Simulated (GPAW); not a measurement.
**CaO (Lime): convergence and level of theory in optics**

Settings are changed, step by step, from a base run on CaO (Lime).

Main program and level: GPAW 26.7.0; DFT, LDA, plane-wave PAW (GPAW data sets), scalar-relativistic, RPA, optical limit.

### 1. Set-up

It takes space group Fm-3m (No. 225, cubic). The conventional cell has a = 4.813 Å, b = 4.813 Å, c = 4.813 Å, α = 90.00°, β = 90.00°, γ = 90.00°. Nearest to Ca lie 6 O at 2.41 Å. Nearest to O lie 6 Ca at 2.41 Å. Farther neighbours and most contacts between anions are not listed.

### 2. Ground state

The self-consistent density comes first; it also tells whether there is a gap, which decides the occupations and the need for a Drude term.

This step: DFT, LDA, plane-wave PAW (GPAW data sets), scalar-relativistic, ground state (GPAW 26.7.0).

Contents of gs.py:

```python
from ase import Atoms
from ase.dft.bandgap import bandgap
from gpaw import GPAW, PW, FermiDirac

atoms = Atoms(['Ca', 'O'],
              cell=[[0.000000000000, 2.406500000000, 2.406500000000],
                    [2.406500000000, 0.000000000000, 2.406500000000],
                    [2.406500000000, 2.406500000000, 0.000000000000]],
              scaled_positions=[[0.000000000000, 0.000000000000, 0.000000000000],
                                [0.500000000000, 0.500000000000, 0.500000000000]],
              pbc=[True, True, True])
atoms.calc = GPAW(mode=PW(400), xc='LDA', kpts={'size': (8, 8, 8), 'gamma': True},
                  occupations=FermiDirac(0.05), maxiter=150, txt='gs.txt')
print('energy (eV)', atoms.get_potential_energy())
print('Fermi level (eV)', atoms.calc.get_fermi_level())
print('valence electrons', atoms.calc.get_number_of_electrons())
print('gap (eV)', bandgap(atoms.calc, output=None)[0])
print('direct gap (eV)', bandgap(atoms.calc, direct=True, output=None)[0])
atoms.calc.write('gs.gpw')
```

On the command line:

```
$ OMP_NUM_THREADS=1 python gs.py
```

Numbers of over 12 decimals in the logs are rounded to 6 here.

Log:

```text
__  _  _
 | _ |_)|_||  |
 |__||  | ||/\| - 26.7.0

Versions:
  Python: 3.12.14
  ASE:    3.29.0
  Numpy:  2.5.5
  Scipy:  1.18.1
  Libxc:  7.0.0

Input parameters:
  mode=PW(ecut=400.0),
  kpts=MonkhorstPack(size=(8, 8, 8), gamma=True),
  maxiter=150,
  occupations=Occupations(name='fermi-dirac', width=0.05, fixmagmom=False),
  xc=XC(name='LDA')

Diagonalizing LCAO Hamiltonian
Converting LCAO to pw mode

[...]
|          7 |         4.310 |     2.000 |
|          8 |         8.813 |     0.000 |

Gap: 3.596 eV
Transition (v -> c):
  (s=0, k=0, n=7, [0.00, 0.00, 0.00]) -> (s=0, k=24, n=8, [0.50, 0.50, 0.00])
Direct/indirect transitions are different
Direct gap: 3.864 eV
Transition at: (s=0, k=24, n=7, [0.50, 0.50, 0.00])

--- standard output ---
energy (eV) -12.609156
Fermi level (eV) 5.486908
valence electrons 16.0
gap (eV) 3.596401
direct gap (eV) 3.864103
[key lines of the parts left out:]
Converged in 9 steps
Free energy:     -12.609156
dipole moment: (-15.912894, -15.912894, -15.912894)  # |e|*Ang
```

The job ended after 3.3 s (1 thread of Arm Neoverse V2, shared host; peak memory 0.12 GiB).

This step gave:

```
energy                 : -12.61 eV
Fermi energy           : 5.487 eV
gap on the k-mesh      : 3.596 eV
direct gap on the mesh : 3.864 eV
electrons              : 16
```

There is a gap, 3.60 eV on this mesh (points off the mesh can give less), so no carriers' term is needed.

### 3. Bands for the response

At the fixed density, many empty bands are solved on the mesh of the response, since the spectrum sums over them.

This step: DFT, LDA, plane-wave PAW (GPAW data sets), scalar-relativistic, bands at fixed density (GPAW 26.7.0).

Contents of nscf.py:

```python
from ase.dft.bandgap import bandgap
from gpaw import GPAW, FermiDirac

calc = GPAW('gs.gpw').fixed_density(kpts={'size': (16, 16, 16), 'gamma': True}, nbands=30, convergence={'bands': 24},
                                    occupations=FermiDirac(0.001), txt='nscf.txt')
print('gap (eV)', bandgap(calc, output=None)[0])
print('direct gap (eV)', bandgap(calc, direct=True, output=None)[0])
print('top band over the Fermi level (eV)', min(calc.get_eigenvalues(kpt=k)[23] for k in range(len(calc.get_ibz_k_points()))) - calc.get_fermi_level())
calc.write('full.gpw', mode='all')
```

On the command line:

```
$ OMP_NUM_THREADS=1 python nscf.py
```

Log:

```text
Diagonalizing LCAO Hamiltonian
Converting LCAO to pw mode
convergence criteria:
- Maximum integral of absolute [eigenst]ate change: 4e-08 eV^2 / valence electron
maximum number of iterations: 150

SCF iterations
|iter     |      energy | eigst |  dens |
|iter:   1||             | +3.21 |       |
|iter:   2||             | +1.19 |       |
|iter:   3||             | -1.43 |       |
|iter:   4||             | -3.12 |       |
|iter:   5||             | -5.19 |       |
|iter:   6||             | -6.69 |       |
|iter:   7||             | -7.86c|       |
SCF steps: 7
  __  _  _
 | _ |_)|_||  |
 |__||  | ||/\| - 26.7.0

Versions:
  Python: 3.12.14
  ASE:    3.29.0
  Numpy:  2.5.5
  Scipy:  1.18.1
  Libxc:  7.0.0

Input parameters:
  mode=PW(ecut=400.0),
  convergence={'bands': 24},
  gpts=array([16, 16, 16]),
  kpts=MonkhorstPack(size=(16, 16, 16), gamma=True),
  maxiter=150,
  nbands=30,
  occupations=Occupations(name='fermi-dirac', width=0.001, fixmagmom=False),
  parallel={},
  xc=XC(name='LDA')

--- standard output ---
gap (eV) 3.581675
direct gap (eV) 3.849377
top band over the Fermi level (eV) 26.615824
```

Run time: 24 s. Hardware: 1 thread; peak memory 0.18 GiB.

Numbers from this step:

- gap on the k-mesh: 3.582 eV
- direct gap on the mesh: 3.849 eV

### 4. Dielectric function, RPA

Transitions between filled and empty bands, summed over the zone, give the optical response, so mesh, band count and broadening shape it.

The induced potential is part of this response.

This step: DFT, LDA, plane-wave PAW (GPAW data sets), scalar-relativistic, RPA, optical limit (GPAW 26.7.0).

Contents of df.py:

```python
from gpaw.response.df import DielectricFunction

df = DielectricFunction('full.gpw', frequencies={'type': 'nonlinear', 'domega0': 0.03, 'omega2': 8},
                        ecut=30,
                        eta=0.1,
                        nbands=24,
                        txt='df.txt')
for direction in ['x']:
    df.get_dielectric_function(xc='RPA', direction=direction, filename=f'df_{direction}.csv')
```

On the command line:

```
$ OMP_NUM_THREADS=1 python df.py
```

Log:

```text
Using integrator: PointIntegrator
NonLinearFrequencyDescriptor(from 0.000 to 70.925 eV, 507 points)
Nonperiodic BCs:  [False False False]
Using integrator: PointIntegrator
NonLinearFrequencyDescriptor(from 0.000 to 70.925 eV, 507 points)
Nonperiodic BCs:  [False False False]

Calculating chi0 body with:
    Ground state adapter containing:
    Number of spins: 1
    Number of kpoints: 4096
    Number of irreducible kpoints: 145
    Number of completely occupied states: 8
    Number of partially occupied states: 8

    Linear response parametrization:
    q_c: [0.0, 0.0, 0.0]
[...]
Calculating chi0 optical extensions with:
    Ground state adapter containing:
    Number of spins: 1
    Number of kpoints: 4096
    Number of irreducible kpoints: 145
    Number of completely occupied states: 8
    Number of partially occupied states: 8

    Linear response parametrization:
    Number of frequency points: 507
    Planewave cutoff: 30.0
    Number of bands: 24
    Number of planewaves: 15
    Broadening (eta): 0.1
Integrating chi0 head and wings.

Symmetries of q_c:
    Direct symmetries (Uq -> q): 48
    Indirect symmetries (TUq -> q): 0
In total 48 allowed symmetries.

145 groups of equivalent kpoints. 96.4599609375% reduction.

Integral kind: spectral function wings
```

Run time: 6 s. Hardware: 1 thread; peak memory 0.2 GiB.

Numbers from this step:

| Property | Result |
| --- | --- |
| electronic dielectric constant ε∞, mean over x, y and z (by symmetry where fewer were run) | 3.768 |
| main peak of Im epsilon, first axis | 9.391 eV |
| centre of weight of the strongest loss peak in the window | 12.13 eV |

The Im ε, E ∥ x has structure finer than the step of the table below, so its rows give means over 0.5 eV, whole bins alone (the curve runs from 0 to 19.9 eV). Peaks (eV: height): 8.39: 5.44, 9.42: 6.43, 14.68: 1.77.

Values under the direct gap are tails of Lorentzian lines. Table of Im ε, E ∥ x by photon energy; means over each step:

photon energy (eV), Im ε, E ∥ x and a bar:
```
      0.5       0.00 
      1.0       0.01 
      1.5       0.02 
      2.0       0.02 
      2.5       0.04 
      3.0       0.06 
      3.5       0.13 #
      4.0       0.75 ####
      4.5       1.51 #######
      5.0       2.16 ###########
      5.5       2.55 ############
      6.0       2.98 ###############
      6.5       3.17 ################
      7.0       3.28 ################
      7.5       3.55 #################
      8.0       4.77 #######################
      8.5       5.03 #########################
      9.0       5.02 #########################
      9.5       6.12 ##############################
     10.0       4.03 ####################
     10.5       2.62 #############
     11.0       1.60 ########
     11.5       0.68 ###
     12.0       0.51 ##
     12.5       0.45 ##
     13.0       0.43 ##
     13.5       0.46 ##
     14.0       0.55 ###
     14.5       1.25 ######
     15.0       1.60 ########
     15.5       1.24 ######
     16.0       1.07 #####
     16.5       1.02 #####
     17.0       0.89 ####
     17.5       0.80 ####
     18.0       0.86 ####
     18.5       1.17 ######
     19.0       0.90 ####
     19.5       0.76 ####
```

### 5. Fewer bands

Against step 4, at the same geometry, the band count changes.

How many empty bands does the window need?

df.py: that of step 4 with these lines changed.

```diff
@@ -5,3 +5,3 @@
                         eta=0.1,
-                        nbands=24,
+                        nbands=13,
                         txt='df.txt')
```

On the command line:

```
$ OMP_NUM_THREADS=1 python df.py
```

Log:

```text
Using integrator: PointIntegrator
NonLinearFrequencyDescriptor(from 0.000 to 47.611 eV, 459 points)
Nonperiodic BCs:  [False False False]
Using integrator: PointIntegrator
NonLinearFrequencyDescriptor(from 0.000 to 47.611 eV, 459 points)
Nonperiodic BCs:  [False False False]

Calculating chi0 body with:
    Ground state adapter containing:
    Number of spins: 1
    Number of kpoints: 4096
    Number of irreducible kpoints: 145
    Number of completely occupied states: 8
    Number of partially occupied states: 8

    Linear response parametrization:
    q_c: [0.0, 0.0, 0.0]
[...]
Calculating chi0 optical extensions with:
    Ground state adapter containing:
    Number of spins: 1
    Number of kpoints: 4096
    Number of irreducible kpoints: 145
    Number of completely occupied states: 8
    Number of partially occupied states: 8

    Linear response parametrization:
    Number of frequency points: 459
    Planewave cutoff: 30.0
    Number of bands: 13
    Number of planewaves: 15
    Broadening (eta): 0.1
Integrating chi0 head and wings.

Symmetries of q_c:
    Direct symmetries (Uq -> q): 48
    Indirect symmetries (TUq -> q): 0
In total 48 allowed symmetries.

145 groups of equivalent kpoints. 96.4599609375% reduction.

Integral kind: spectral function wings
```

It took 4.2 s on 1 thread; peak memory 0.2 GiB.

This step gave:

```
electronic dielectric constant ε∞, mean over x, y and z (by symmetry where fewer were run) : 3.396
main peak of Im epsilon, first axis                                                        : 9.372 eV
```

The runs together. Im ε against photon energy; read off at these points:

```csv
photon energy (eV),base run,fewer bands
0.00,0,0
0.50,0.00485,0.00486
1.00,0.0101,0.0102
1.50,0.0164,0.0165
2.00,0.0247,0.0249
2.50,0.0369,0.0373
3.00,0.0586,0.0596
3.50,0.118,0.120
4.00,0.755,0.776
4.50,1.57,1.62
5.00,1.89,1.95
5.22,2.75,2.83
5.50,2.25,2.33
6.00,3.04,3.16
6.50,3.08,3.20
7.00,3.29,3.42
7.50,3.65,3.79
8.00,4.87,4.97
8.39,5.44,5.53
8.50,5.12,5.26
9.00,4.79,4.91
9.35,6.42,6.53
9.42,6.43,6.50
9.50,6.33,6.40
10.00,4.04,4.13
10.50,2.60,2.63
11.00,1.62,1.63
11.50,0.634,0.477
12.00,0.516,0.233
12.50,0.450,-
13.00,0.431,-
13.50,0.480,-
14.00,0.512,-
14.50,1.19,-
14.68,1.77,-
15.00,1.61,-
15.50,1.22,-
16.00,1.05,-
16.50,1.02,-
17.00,0.901,-
17.50,0.821,-
18.00,0.836,-
18.50,1.24,-
19.00,0.894,-
19.50,0.785,-
```

ε∞ goes from 3.77 to 3.40 and the main peak goes from 9.39 to 9.37 eV, at about the same cost with the bands' step included (this step alone took 4.2 s, against 6 s).

The most distinct maxima of the Im ε (base run) lie at 8.39, 9.42 and 14.68 eV, the highest at 9.42 eV. 

### 6. Scissors of 1 eV

The gap is opened by hand; the transitions move up and the static response falls.

df.py: that of step 5 with these lines changed.

```diff
@@ -5,3 +5,4 @@
                         eta=0.1,
-                        nbands=13,
+                        nbands=24,
+                        eshift=1,
                         txt='df.txt')
```

On the command line:

```
$ OMP_NUM_THREADS=1 python df.py
```

Log:

```text
Using integrator: PointIntegrator
NonLinearFrequencyDescriptor(from 0.000 to 70.925 eV, 507 points)
Nonperiodic BCs:  [False False False]
Using integrator: PointIntegrator
NonLinearFrequencyDescriptor(from 0.000 to 70.925 eV, 507 points)
Nonperiodic BCs:  [False False False]

Calculating chi0 body with:
    Ground state adapter containing:
    Number of spins: 1
    Number of kpoints: 4096
    Number of irreducible kpoints: 145
    Number of completely occupied states: 8
    Number of partially occupied states: 8

    Linear response parametrization:
    q_c: [0.0, 0.0, 0.0]
[...]
Calculating chi0 optical extensions with:
    Ground state adapter containing:
    Number of spins: 1
    Number of kpoints: 4096
    Number of irreducible kpoints: 145
    Number of completely occupied states: 8
    Number of partially occupied states: 8

    Linear response parametrization:
    Number of frequency points: 507
    Planewave cutoff: 30.0
    Number of bands: 24
    Number of planewaves: 15
    Broadening (eta): 0.1
Integrating chi0 head and wings.

Symmetries of q_c:
    Direct symmetries (Uq -> q): 48
    Indirect symmetries (TUq -> q): 0
In total 48 allowed symmetries.

145 groups of equivalent kpoints. 96.4599609375% reduction.

Integral kind: spectral function wings
```

It took 5.9 s on 1 thread; peak memory 0.2 GiB.

Read-outs, printed or worked out from the files:

| Quantity | Value |
| --- | --- |
| electronic dielectric constant ε∞, mean over x, y and z (by symmetry where fewer were run) | 3.482 |
| main peak of Im epsilon, first axis | 10.40 eV |
| centre of weight of the strongest loss peak in the window | 13.18 eV |

The Im ε has structure finer than the step of the table below, so its rows give means over 0.5 eV, whole bins alone (the curve runs from 0 to 19.9 eV). Peaks (eV: height): base run 8.39: 5.44, 9.42: 6.43, 14.68: 1.77; scissors of 1 eV 9.42: 5.43, 10.38: 6.46, 15.73: 1.77.

The runs together. Im ε against photon energy; means over each step:

```csv
photon energy (eV),base run,scissors of 1 eV
0.5,0.00487,0.00313
1.0,0.0102,0.00645
1.5,0.0165,0.0102
2.0,0.0248,0.0146
2.5,0.0373,0.0203
3.0,0.0598,0.0281
3.5,0.131,0.0401
4.0,0.753,0.0624
4.5,1.51,0.133
5.0,2.16,0.757
5.5,2.55,1.52
6.0,2.98,2.16
6.5,3.17,2.56
7.0,3.28,2.99
7.5,3.55,3.18
8.0,4.77,3.29
8.5,5.03,3.56
9.0,5.02,4.78
9.5,6.12,5.04
10.0,4.03,5.03
10.5,2.62,6.12
11.0,1.60,4.05
11.5,0.680,2.62
12.0,0.510,1.60
12.5,0.446,0.685
13.0,0.428,0.511
13.5,0.463,0.448
14.0,0.548,0.429
14.5,1.25,0.463
15.0,1.60,0.548
15.5,1.24,1.25
16.0,1.07,1.60
16.5,1.02,1.25
17.0,0.885,1.07
17.5,0.799,1.02
18.0,0.856,0.890
18.5,1.17,0.802
19.0,0.899,0.860
19.5,0.756,1.17
```

ε∞ goes from 3.77 to 3.48, the main peak goes from 9.39 to 10.4 eV and the centre of weight of the strongest loss peak goes from 12.1 to 13.2 eV, at about the same cost with the bands' step included (this step alone took 5.9 s, against 6 s).

### 7. ALDA kernel

ALDA on top of RPA lets exchange and correlation respond too.

This step: DFT, LDA, plane-wave PAW (GPAW data sets), scalar-relativistic, linear-response TDDFT with the ALDA kernel, optical limit (GPAW 26.7.0).

Contents of df.py:

```python
from gpaw.response.df import DielectricFunction

df = DielectricFunction('full.gpw', frequencies={'type': 'nonlinear', 'domega0': 0.03, 'omega2': 8},
                        ecut=30,
                        eta=0.1,
                        nbands=24,
                        txt='df.txt')
for direction in ['x']:
    df.get_dielectric_function(xc='ALDA', direction=direction, filename=f'df_{direction}.csv')
```

On the command line:

```
$ OMP_NUM_THREADS=1 python df.py
```

Log:

```text
Using integrator: PointIntegrator
NonLinearFrequencyDescriptor(from 0.000 to 70.925 eV, 507 points)
Nonperiodic BCs:  [False False False]
Using integrator: PointIntegrator
NonLinearFrequencyDescriptor(from 0.000 to 70.925 eV, 507 points)
Nonperiodic BCs:  [False False False]

Calculating chi0 body with:
    Ground state adapter containing:
    Number of spins: 1
    Number of kpoints: 4096
    Number of irreducible kpoints: 145
    Number of completely occupied states: 8
    Number of partially occupied states: 8

    Linear response parametrization:
    q_c: [0.0, 0.0, 0.0]
[...]
Calculating chi0 optical extensions with:
    Ground state adapter containing:
    Number of spins: 1
    Number of kpoints: 4096
    Number of irreducible kpoints: 145
    Number of completely occupied states: 8
    Number of partially occupied states: 8

    Linear response parametrization:
    Number of frequency points: 507
    Planewave cutoff: 30.0
    Number of bands: 24
    Number of planewaves: 15
    Broadening (eta): 0.1
Integrating chi0 head and wings.

Symmetries of q_c:
    Direct symmetries (Uq -> q): 48
    Indirect symmetries (TUq -> q): 0
In total 48 allowed symmetries.

145 groups of equivalent kpoints. 96.4599609375% reduction.

Integral kind: spectral function wings
```

The job ended after 6.2 s (1 thread; peak memory 0.24 GiB).

This step gave:

| Property | Result |
| --- | --- |
| electronic dielectric constant ε∞, mean over x, y and z (by symmetry where fewer were run) | 3.892 |
| main peak of Im epsilon, first axis | 9.385 eV |
| centre of weight of the strongest loss peak in the window | 12.08 eV |

The Im ε has structure finer than the step of the table below, so its rows give means over 0.5 eV, whole bins alone (the curve runs from 0 to 19.9 eV). Peaks (eV: height): base run 8.39: 5.44, 9.42: 6.43, 14.68: 1.77; ALDA kernel 8.39: 5.63, 9.42: 6.53, 14.68: 1.80.

The runs together. The Im ε by photon energy; means over each step:

```csv
photon energy (eV),base run,ALDA kernel
0.5,0.00487,0.00511
1.0,0.0102,0.0107
1.5,0.0165,0.0173
2.0,0.0248,0.0261
2.5,0.0373,0.0392
3.0,0.0598,0.0632
3.5,0.131,0.139
4.0,0.753,0.809
4.5,1.51,1.62
5.0,2.16,2.28
5.5,2.55,2.69
6.0,2.98,3.13
6.5,3.17,3.31
7.0,3.28,3.41
7.5,3.55,3.69
8.0,4.77,4.95
8.5,5.03,5.19
9.0,5.02,5.14
9.5,6.12,6.20
10.0,4.03,4.05
10.5,2.62,2.62
11.0,1.60,1.60
11.5,0.680,0.685
12.0,0.510,0.522
12.5,0.446,0.464
13.0,0.428,0.451
13.5,0.463,0.489
14.0,0.548,0.572
14.5,1.25,1.29
15.0,1.60,1.62
15.5,1.24,1.27
16.0,1.07,1.13
16.5,1.02,1.10
17.0,0.885,0.974
17.5,0.799,0.892
18.0,0.856,0.969
18.5,1.17,1.24
19.0,0.899,0.908
19.5,0.756,0.778
```

ε∞ goes from 3.77 to 3.89, the main peak hardly moves (9.391 to 9.385 eV) and the centre of weight of the strongest loss peak stays at 12.1 eV, at about the same cost with the bands' step included (this step alone took 6.2 s, against 6 s).

(Continued in part 2 of 2.)

[Machine, clock and banner lines and Python warnings are left out of the logs.]

[Logs are printed without paths, hosts, clocks, repeated set-up lines and the standing remarks that a program may print on its own settings, such as how far it seeks lower states.]

[Hosts, paths, dates, database ids (printed as entryN), source tags and the programs' standing remarks are cut or masked in the printed files.]
